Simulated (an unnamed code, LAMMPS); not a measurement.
# Molecular dynamics of a frame of glassy nearly rigid carbon from 5000 K, run at 300 K (123 atoms)

Aim: follow a frame of glassy nearly rigid carbon from 5000 K, run at 300 K (123 atoms) for a short time with forces from DFT, then look at structure and electrons in the last frame.

Main program and level: unnamed code; Kohn-Sham DFT, PBE, PAW (set soft_2), plane waves.

## (1) The starting structure

The cell holds 123 atoms: 123 C. Cell: a = 11.085 Å, b = 11.085 Å, c = 11.085 Å, α = 90.0°, β = 90.0°, γ = 90.0°. 123 atoms (123 C) placed at random at 1.8 g/cm³, melted at 6000 K for 10 ps at fixed volume with the LCBOP (Los and Fasolino, Phys. Rev. B 68, 024107 (2003)). Snapshot at the end of a hold of 5 ps at 5000 K and fixed volume.

What the set-up can't give: The starting topology of bonds comes from the classical model. The cell was made at 5000 K but the dynamics is set to 300 K: the trajectory isn't one at 5000 K. Sampling is at Γ alone, for a cell whose shortest periodic width is 11 Å.

## (2) The classical run that made the cell

A classical potential makes the cell.

This step: classical MD, LCBOP (Los and Fasolino, Phys. Rev. B 68, 024107 (2003)) (LAMMPS 22 Jul 2025 - Update 4).

The input, in.lmp:

```
# melt-quench of C123
units metal
atom_style atomic
boundary p p p
region box block 0 11.0851 0 11.0851 0 11.0851
create_box 1 box
mass 1 12.0110   # C
create_atoms 1 random 123 676399 NULL overlap 1.6 maxtry 2000
pair_style lcbop
pair_coeff * * C.lcbop C
neigh_modify delay 0 every 1 check yes
thermo_style custom step time temp pe press density
thermo_modify norm yes
timestep 0.0005
thermo 100
min_style cg
minimize 1e-4 1e-4 200 2000
reset_timestep 0
velocity all create 6000 676400 mom yes dist gaussian
fix lim all nve/limit 0.05
fix lan all langevin 6000 6000 0.05 676401 zero yes
thermo 500
run 1000 post no
unfix lim
unfix lan
thermo 3333
fix md all nvt temp 6000 6000 0.05
run 20000 post no
unfix md
thermo 2000
fix md all nvt temp 6000 5000 0.05
run 6000 post no
unfix md
compute msd all msd com yes
# [... 11 lines left out ...]
thermo 5000
fix md all nvt temp 300 300 0.05
run 10000 post no
unfix md
thermo 100
min_style cg
minimize 0 1e-3 2000 20000
write_dump all custom glass.dump id type xs ys zs modify sort id
```

Started as:

```bash
lmp -in in.lmp -log none -nocite
```

Numbers of over 12 decimals in the logs are rounded to 6 here.

Output:

```text
LAMMPS (22 Jul 2025 - Update 4)
Created orthogonal box = (0 0 0) to (11.0851 11.0851 11.0851)
Created 123 atoms
   Step          Time           Temp          PotEng         Press         Density
         0   0              0             -1.8407269     -284433.26      1.8010032
        74   0.037          0             -5.571634       31863.16       1.8010032
74 steps with 123 atoms
Minimization stats:
  Stopping criterion = energy tolerance
  Energy initial, next-to-last, final =
     -1.84072686257707  -5.57108925643837  -5.57163400504145
  Force two-norm initial, final = 110.99715 2.6749033
[... 49 lines left out ...]
     65000   32.5           312.29416     -6.8758144     -145662.11      1.8010032
     65800   32.9           243.24972     -6.8778394     -148532.64      1.8010032
10000 steps with 123 atoms
   Step          Time           Temp          PotEng         Press         Density
     65800   32.9           243.24972     -6.8778394     -148532.64      1.8010032
     65860   32.93          243.24972     -6.9146276     -149093.5       1.8010032
60 steps with 123 atoms
Minimization stats:
  Stopping criterion = force tolerance
  Energy initial, next-to-last, final =
     -6.87783941196339  -6.91462758770299  -6.91462758782472
  Force two-norm initial, final = 19.389962 0.00096096426
  Iterations, force evaluations = 60 120
```

## (3) Dynamics started at 300 K

A Langevin thermostat couples each atom to a heat bath, at the price of damped dynamics. The time step is 1.0 fs.

The input, input.yaml:

```yaml
crystal:
  lattice:
    - [11.0851, 0.0, 0.0]
    - [0.0, 11.0851, 0.0]
    - [0.0, 0.0, 11.0851]
  atoms:
    - { symbol: C, position: [0.54626, 0.06032, 0.22634] }
    - { symbol: C, position: [0.64165, 0.65839, 0.04983] }
    - { symbol: C, position: [0.3106, 0.36213, 0.41074] }
    - { symbol: C, position: [0.246, 0.06441, 0.99355] }
    - { symbol: C, position: [0.72857, 0.57057, 0.40919] }
    - { symbol: C, position: [0.05018, 0.97834, 0.48064] }
    - { symbol: C, position: [0.72418, 0.28018, 0.37946] }
    - { symbol: C, position: [0.31775, 0.4807, 0.32897] }
    - { symbol: C, position: [0.44977, 0.10529, 0.92083] }
    - { symbol: C, position: [0.88769, 0.51596, 0.59318] }
    - { symbol: C, position: [0.31941, 0.80084, 0.3605] }
    - { symbol: C, position: [0.60002, 0.77674, 0.37792] }
    - { symbol: C, position: [0.01477, 0.32843, 0.47393] }
    - { symbol: C, position: [0.62959, 0.72243, 0.84487] }
    - { symbol: C, position: [0.12952, 0.56928, 0.93503] }
    - { symbol: C, position: [0.90235, 0.98618, 0.92132] }
    - { symbol: C, position: [0.28212, 0.46475, 0.71295] }
    - { symbol: C, position: [0.13125, 0.01013, 0.58275] }
    - { symbol: C, position: [0.74319, 0.73362, 0.77624] }
    - { symbol: C, position: [0.27712, 0.03501, 0.77879] }
    - { symbol: C, position: [0.16311, 0.68902, 0.95076] }
    - { symbol: C, position: [0.10895, 0.56449, 0.36475] }
    - { symbol: C, position: [0.34453, 0.46529, 0.01301] }
    - { symbol: C, position: [0.19999, 0.94337, 0.79197] }
    - { symbol: C, position: [0.49843, 0.56884, 0.68721] }
    - { symbol: C, position: [0.74984, 0.02908, 0.35425] }
    - { symbol: C, position: [0.95637, 0.01175, 0.21059] }
    - { symbol: C, position: [0.43334, 0.14185, 0.13989] }
    - { symbol: C, position: [0.71754, 0.17264, 0.68424] }
    - { symbol: C, position: [0.32348, 0.07111, 0.66326] }
    - { symbol: C, position: [0.01969, 0.34883, 0.32804] }
    - { symbol: C, position: [0.56432, 0.50543, 0.5819] }
    [... 85 atom lines left out ...]
    - { symbol: C, position: [0.96782, 0.80797, 0.18636] }
    - { symbol: C, position: [0.38642, 0.4874, 0.77055] }
    - { symbol: C, position: [0.81112, 0.00685, 0.48147] }
    - { symbol: C, position: [0.13765, 0.90581, 0.68902] }
    - { symbol: C, position: [0.27288, 0.72338, 0.27595] }
    - { symbol: C, position: [0.86295, 0.60532, 0.20933] }
kpoints:
  mp_grid: { grid: [1, 1, 1] }
hamiltonian:
  xc: pbe
scf:
  occupations: { method: gaussian, width: 0.025 }
output:
  forces: true
md:
  timestep: 1.0
  n_steps: 131
  ensemble: nvt_langevin
  temperature: 300
  initial_velocities: maxwell_boltzmann
  seed: 2136
```

Started as:

```bash
dft run input.yaml --threads 4 --pin off --max-ram 8192MiB --backend cpu --events-out ev --progress --plain --runs-dir out
```

Output:

```text
Warning: md: disabling space-group detection — thermal motion breaks the input geometry's symmetry, so no spatial operation reduces the k-mesh or symmetrises the density; time reversal is kept, so that k and −k are solved as one point where they differ and the mesh holds both, and exact exchange and, on two spinor components, a DFT+U term hold to it where the run has them: [...]
Engine: dft, aarch64-unknown-linux-gnu
Pseudopotentials: kind: paw
Pseudopotential: C, paw, valence charge 4, recommended cutoff 420 eV (normal), C.paw
[... 5 lines on functional and potentials left out ...]
Crystal: 123 atoms, lattice volume = 1362.131 Å³
Basis set: ecut = 420 eV, 26745 PW (Γ), exchange–correlation on 150×150×150 points (8 copies of the dense FFT grid, shifted against one another)
Bands: 369, of which v1, the nominal top of the filled ones, is band 246 counted from 1 (245 counted from 0)
Symmetry: 1 space group operations
k-points: 1
[... 3 lines on functional and potentials left out ...]
Initial density: superposition of atomic densities (neutral atoms: chi_scale 0, normalization atom), corrected by the library's trained network
Initial wavefunctions: pseudopotential atomic-orbital guess
Functional: x = pbe(κ = 0.804, μ = 0.219515), c = pbe(β = 0.066725)
SCF iter   1: F=—  HF=-30668.557250 eV  |F-HF|=—  |Δ(HF+E_count)|=         —  Δρ=1.62e-2  dr2=5.96e0  ethr=1.77e-3  ⟨swp⟩=6.0  Hψ=1604  notcnv=0  defer=60
preconditioner: auto → LDOS  [insulator: Δε(μ)=0.025 eV  Ē_g=12.228 eV  σ=0.025 eV  W_gap=0.52  n_scr=256 (ndim 8)  ℏωp=22.3 eV  f_vac=0.134  D(μ)=70.26/eV (n_scr^D=690)  ε∞_Penn≈4.3  β→1.0]
SCF iter   2: F=—  HF=-30668.002916 eV  |F-HF|=—  |Δ(HF+E_count)|=   5.54e-1  Δρ=8.30e-3  dr2=1.38e0  ethr=1.21e-3  ⟨swp⟩=2.0  Hψ=501  notcnv=0  defer=110
SCF iter   3: F=—  HF=-30667.880248 eV  |F-HF|=—  |Δ(HF+E_count)|=   1.23e-1  Δρ=3.45e-3  dr2=3.25e-1  ethr=2.81e-4  ⟨swp⟩=2.0  Hψ=411  notcnv=0  defer=110
SCF iter   4: F=—  HF=-30667.857597 eV  |F-HF|=—  |Δ(HF+E_count)|=   2.27e-2  Δρ=1.99e-3  dr2=1.02e-1  ethr=6.60e-5  ⟨swp⟩=2.0  Hψ=463  notcnv=0  defer=110
SCF iter   5: F=—  HF=-30667.848610 eV  |F-HF|=—  |Δ(HF+E_count)|=   8.99e-3  Δρ=1.01e-3  dr2=2.51e-2  ethr=2.06e-5  ⟨swp⟩=2.0  Hψ=301  notcnv=0  defer=110
SCF iter   6: F=—  HF=-30667.846733 eV  |F-HF|=—  |Δ(HF+E_count)|=   1.88e-3  Δρ=5.29e-4  dr2=6.66e-3  ethr=5.11e-6  ⟨swp⟩=2.0  Hψ=309  notcnv=0  defer=110
SCF iter   7: F=—  HF=-30667.846212 eV  |F-HF|=—  |Δ(HF+E_count)|=   5.22e-4  Δρ=2.68e-4  dr2=1.68e-3  ethr=1.35e-6  ⟨swp⟩=2.0  Hψ=451  notcnv=0  defer=110
SCF iter   8: F=—  HF=-30667.846074 eV  |F-HF|=—  |Δ(HF+E_count)|=   1.37e-4  Δρ=1.36e-4  dr2=4.58e-4  ethr=3.41e-7  ⟨swp⟩=2.0  Hψ=318  notcnv=0  defer=110
SCF iter   9: F=—  HF=-30667.846046 eV  |F-HF|=—  |Δ(HF+E_count)|=   2.80e-5  Δρ=6.72e-5  dr2=1.16e-4  ethr=9.31e-8  ⟨swp⟩=2.0  Hψ=309  notcnv=0  defer=110
SCF iter  10: F=—  HF=-30667.846031 eV  |F-HF|=—  |Δ(HF+E_count)|=   1.51e-5  Δρ=3.60e-5  dr2=3.47e-5  ethr=2.37e-8  ⟨swp⟩=2.0  Hψ=335  notcnv=0  defer=110
SCF iter  11: F=—  HF=-30667.844060 eV  |F-HF|=—  |Δ(HF+E_count)|=   1.97e-3  Δρ=1.95e-5  dr2=9.95e-6  ethr=7.06e-9  ⟨swp⟩=2.0  Hψ=370  notcnv=0  defer=110
SCF iter  12: F=—  HF=-30667.844059 eV  |F-HF|=—  |Δ(HF+E_count)|=   6.24e-7  Δρ=9.21e-6  dr2=2.09e-6  ethr=2.02e-9  ⟨swp⟩=2.0  Hψ=401  notcnv=0  defer=110
SCF iter  13: F=—  HF=-30667.844059 eV  |F-HF|=—  |Δ(HF+E_count)|=   1.40e-7  Δρ=5.03e-6  dr2=6.42e-7  ethr=4.26e-10  ⟨swp⟩=2.0  Hψ=451  notcnv=0  defer=110
SCF iter  14: F=—  HF=-30667.844059 eV  |F-HF|=—  |Δ(HF+E_count)|=   5.14e-8  Δρ=2.41e-6  dr2=1.42e-7  ethr=1.31e-10  ⟨swp⟩=2.0  Hψ=307  notcnv=0  defer=110
SCF iter  15: F=-30667.844059 eV  HF=-30667.844059 eV  |F-HF|=3.35e-8  |Δ(HF+E_count)|=   9.23e-9  Δρ=1.35e-6  dr2=4.26e-8  ethr=2.03e-11  ⟨swp⟩=3.0  Hψ=851  notcnv=0
SCF 1 converged in 15 iterations: F = -30667.844059 eV  dr2 = 4.26e-8
  greatest PAW one-centre occupation: 0.727 electrons in one spin orbital (limit 2), on the C atom at site 48 (counted from 0), in its partial waves of l = 0
md step     0: t =     0.00 fs  T =   297.6 K  F+E_penalty+E_count = -30667.84405867 eV  E_kin = 4.730916 eV  (15 SCF iters)
[... from here on, the SCF cycles and remarks between the steps are left out ...]
md step     1: t =     1.00 fs  T =   398.0 K  F+E_penalty+E_count = -30669.44327051 eV  E_kin = 6.328383 eV  (13 SCF iters)
md step     2: t =     2.00 fs  T =   670.8 K  F+E_penalty+E_count = -30673.98403132 eV  E_kin = 10.664260 eV  (13 SCF iters)
md step     3: t =     3.00 fs  T =  1076.7 K  F+E_penalty+E_count = -30680.51237034 eV  E_kin = 17.118857 eV  (12 SCF iters)
md step     4: t =     4.00 fs  T =  1529.0 K  F+E_penalty+E_count = -30688.00084414 eV  E_kin = 24.309251 eV  (13 SCF iters)
md step     5: t =     5.00 fs  T =  1980.0 K  F+E_penalty+E_count = -30695.52864387 eV  E_kin = 31.480367 eV  (10 SCF iters)
md step     6: t =     6.00 fs  T =  2372.3 K  F+E_penalty+E_count = -30702.43074615 eV  E_kin = 37.717369 eV  (11 SCF iters)
md step     7: t =     7.00 fs  T =  2680.1 K  F+E_penalty+E_count = -30708.26453608 eV  E_kin = 42.611163 eV  (9 SCF iters)
md step     8: t =     8.00 fs  T =  2925.8 K  F+E_penalty+E_count = -30712.81738745 eV  E_kin = 46.517959 eV  (8 SCF iters)
md step     9: t =     9.00 fs  T =  3075.8 K  F+E_penalty+E_count = -30715.97780224 eV  E_kin = 48.902823 eV  (7 SCF iters)
md step    10: t =    10.00 fs  T =  3152.0 K  F+E_penalty+E_count = -30717.71568972 eV  E_kin = 50.113910 eV  (16 SCF iters)
md step    11: t =    11.00 fs  T =  3099.7 K  F+E_penalty+E_count = -30718.13362535 eV  E_kin = 49.281355 eV  (10 SCF iters)
md step    12: t =    12.00 fs  T =  3022.0 K  F+E_penalty+E_count = -30717.50130018 eV  E_kin = 48.046804 eV  (6 SCF iters)
md step    13: t =    13.00 fs  T =  2870.4 K  F+E_penalty+E_count = -30716.23968551 eV  E_kin = 45.636235 eV  (8 SCF iters)
md step    14: t =    14.00 fs  T =  2748.1 K  F+E_penalty+E_count = -30714.87408079 eV  E_kin = 43.692664 eV  (9 SCF iters)
md step    15: t =    15.00 fs  T =  2623.2 K  F+E_penalty+E_count = -30713.75717643 eV  E_kin = 41.706835 eV  (10 SCF iters)
md step    16: t =    16.00 fs  T =  2524.8 K  F+E_penalty+E_count = -30712.99398037 eV  E_kin = 40.142195 eV  (10 SCF iters)
md step    17: t =    17.00 fs  T =  2458.9 K  F+E_penalty+E_count = -30712.68315157 eV  E_kin = 39.093699 eV  (9 SCF iters)
md step    18: t =    18.00 fs  T =  2427.0 K  F+E_penalty+E_count = -30712.98727223 eV  E_kin = 38.587617 eV  (9 SCF iters)
md step    19: t =    19.00 fs  T =  2429.9 K  F+E_penalty+E_count = -30714.01693195 eV  E_kin = 38.632881 eV  (10 SCF iters)
md step    20: t =    20.00 fs  T =  2488.4 K  F+E_penalty+E_count = -30715.70079892 eV  E_kin = 39.563051 eV  (14 SCF iters)
md step    21: t =    21.00 fs  T =  2561.1 K  F+E_penalty+E_count = -30717.71252482 eV  E_kin = 40.718238 eV  (11 SCF iters)
md step    22: t =    22.00 fs  T =  2649.3 K  F+E_penalty+E_count = -30719.59262518 eV  E_kin = 42.120759 eV  (10 SCF iters)
md step    23: t =    23.00 fs  T =  2674.5 K  F+E_penalty+E_count = -30720.94348685 eV  E_kin = 42.521096 eV  (9 SCF iters)
[...]
md step   124: t =   124.00 fs  T =  1270.7 K  F+E_penalty+E_count = -30749.03610561 eV  E_kin = 20.202822 eV  (8 SCF iters)
md step   125: t =   125.00 fs  T =  1250.5 K  F+E_penalty+E_count = -30749.24085132 eV  E_kin = 19.881525 eV  (9 SCF iters)
md step   126: t =   126.00 fs  T =  1246.0 K  F+E_penalty+E_count = -30749.38505566 eV  E_kin = 19.810205 eV  (8 SCF iters)
md step   127: t =   127.00 fs  T =  1220.2 K  F+E_penalty+E_count = -30749.47306249 eV  E_kin = 19.400287 eV  (8 SCF iters)
md step   128: t =   128.00 fs  T =  1217.8 K  F+E_penalty+E_count = -30749.53524113 eV  E_kin = 19.362340 eV  (9 SCF iters)
md step   129: t =   129.00 fs  T =  1202.1 K  F+E_penalty+E_count = -30749.63547752 eV  E_kin = 19.111841 eV  (9 SCF iters)
md step   130: t =   130.00 fs  T =  1181.9 K  F+E_penalty+E_count = -30749.78768392 eV  E_kin = 18.790459 eV  (9 SCF iters)
md step   131: t =   131.00 fs  T =  1177.9 K  F+E_penalty+E_count = -30750.00386388 eV  E_kin = 18.727830 eV  (9 SCF iters)
SCF converged after 9 iterations
Free energy (F): -30750.003864 eV
Harris-Foulkes:  -30750.003864 eV  (|F-HF|=4.30e-8)
Internal energy: -30750.001314 eV  (E = F + TS)
E sigma→0 (E₀):  -30750.002589 eV
Entropy (-TS):   -0.002550 eV (-0.021 meV/atom)
Fermi energy:    4.492771 eV
--- Per-component energies (eV) ---
  E_band       = -1963.385925
  E_kinetic    = 10842.486484
  E_local      = -29119.891963  (includes V_loc(G=0)·N_el)
  E_nonlocal   = 3307.559883
  E_hartree    = 10482.905459
  E_xc         = -5796.334636
  E_vxc        = -7169.422266  (∫ρ·V_xc dr)
  E_paw        = -12181.578491  (= ΣΔE_a)
  E_vpaw       = -789.930740  (= ΣTr[D̂ρ^β])
  E_aug_tail   = 0.000916  (compensation charges beyond the density's cutoff)
  E_ewald      = -8285.148965
  E_smearing   = -0.002550  (= −TS)
  E_closure    = 0.000000  (closes the sum)
  Σ components = -30750.003864   (vs F -30750.003864, Δ=0.00e0)
--- Forces (eV/Å), atoms counted from 1 ---
  atom   1  C     -1.97050790     1.67134895    -1.20564851
  atom   2  C     -0.21369833    -0.13503205     0.22551612
  atom   3  C     -2.34777849    -2.07534503     2.93526444
  atom   4  C      0.12221496     1.10463926     0.38230942
  atom   5  C     -1.33633605     1.73364033     3.42152483
  atom   6  C     -0.98282152     0.44942705    -0.54002750
  atom   7  C     -0.83003579    -0.29654745     1.99372609
  atom   8  C     -1.90796716     2.11402809     0.46733334
  atom   9  C      1.41426491    -1.55734250    -0.43117573
  atom  10  C     -0.44987775     1.61537736     2.87994856
  atom  11  C     -1.54297820     0.53432068     0.42027315
  atom  12  C      1.97596551    -1.36398429     0.26593389
  atom  13  C     -0.42297411    -0.89566507    -0.39795826
  atom  14  C     -0.55387686    -1.38145997    -0.11745148
[...]
atom 122  C      1.07544597     2.63586953    -2.15900272
  atom 123  C      0.77843020     0.11009553    -0.55979031
  max |Σ_I F_I| component: 3.50e-5 eV/Å
--- MD trajectory: 131 steps, t = 0.0 → 131.0 fs ---
  final state: T = 1177.9 K   F+E_penalty+E_count = -30750.00386388 eV   E_kin = 18.727830 eV
```

Elapsed: 31 min, on 4 threads of Arm Neoverse V2, shared host; peak memory 1.7 GiB.

In the SCF lines HF is the Harris–Foulkes energy and dr2 the Hartree energy of the density residual, in eV; the loop may stop once dr2 is under the threshold and the program's other checks hold. Hψ counts applications of the Hamiltonian.

The program notes that it switched symmetry off.

The trajectory, sampled:

| time (fs) | T (K) | potential (meV/atom) |
| --- | --- | --- |
| 0.0 | 298 | 0.0 |
| 9.0 | 3076 | -391.3 |
| 17.0 | 2459 | -364.5 |
| 26.0 | 2500 | -428.6 |
| 35.0 | 2246 | -437.8 |
| 44.0 | 2425 | -508.6 |
| 52.0 | 1933 | -488.7 |
| 61.0 | 1831 | -516.9 |
| 70.0 | 1827 | -553.0 |
| 79.0 | 1740 | -579.2 |
| 87.0 | 1487 | -577.2 |
| 96.0 | 1501 | -609.1 |
| 105.0 | 1356 | -620.0 |
| 114.0 | 1257 | -630.5 |
| 122.0 | 1279 | -654.7 |
| 131.0 | 1178 | -668.0 |

Mean square displacement from the first frame to the last: C 0.49 Å².

Table of mean square displacement by time lag:

time lag (fs), mean square displacement (Å²) and a bar:
```
      1.0      0.000 
      3.0      0.003 
      6.0      0.013 #
      9.0      0.027 ###
     11.0      0.038 ####
     14.0      0.054 ######
     17.0      0.070 ########
     19.0      0.079 #########
     22.0      0.092 ###########
     25.0      0.104 ############
     28.0      0.116 #############
     30.0      0.123 ##############
     33.0      0.135 ################
     36.0      0.147 #################
     38.0      0.155 ##################
     41.0      0.166 ###################
     44.0      0.178 #####################
     47.0      0.189 ######################
     49.0      0.196 #######################
     52.0      0.206 ########################
     55.0      0.216 #########################
     57.0      0.224 ##########################
     60.0      0.235 ###########################
     63.0      0.246 #############################
     66.0      0.257 ##############################
```

Over the second half of 131 fs the temperature averages 1465 K, falling from about 1768 to 1252 K (means over the first and last quarter of that half). The atoms reach a mean square displacement of 0.49 Å² at the end; the farthest move is 1.56 Å. The mean temperature of 1465 K lies well off the 300 K of the input, so the thermostat hasn't yet brought the run to equilibrium. The count of bonds goes from 179 in the first frame to 186 in the last, by one set of cutoffs: 4 pairs passed out of them and 11 came within. The run spans 0.13 ps, too short for its means to be equilibrium values.

(Continued in part 2 of 2.)

[Logs are printed without paths, hosts, clocks, repeated set-up lines and the standing remarks that a program may print on its own settings, such as how far it seeks lower states.]

[Hosts, paths, dates, database ids (printed as entryN), source tags and the programs' standing remarks are cut or masked in the printed files.]
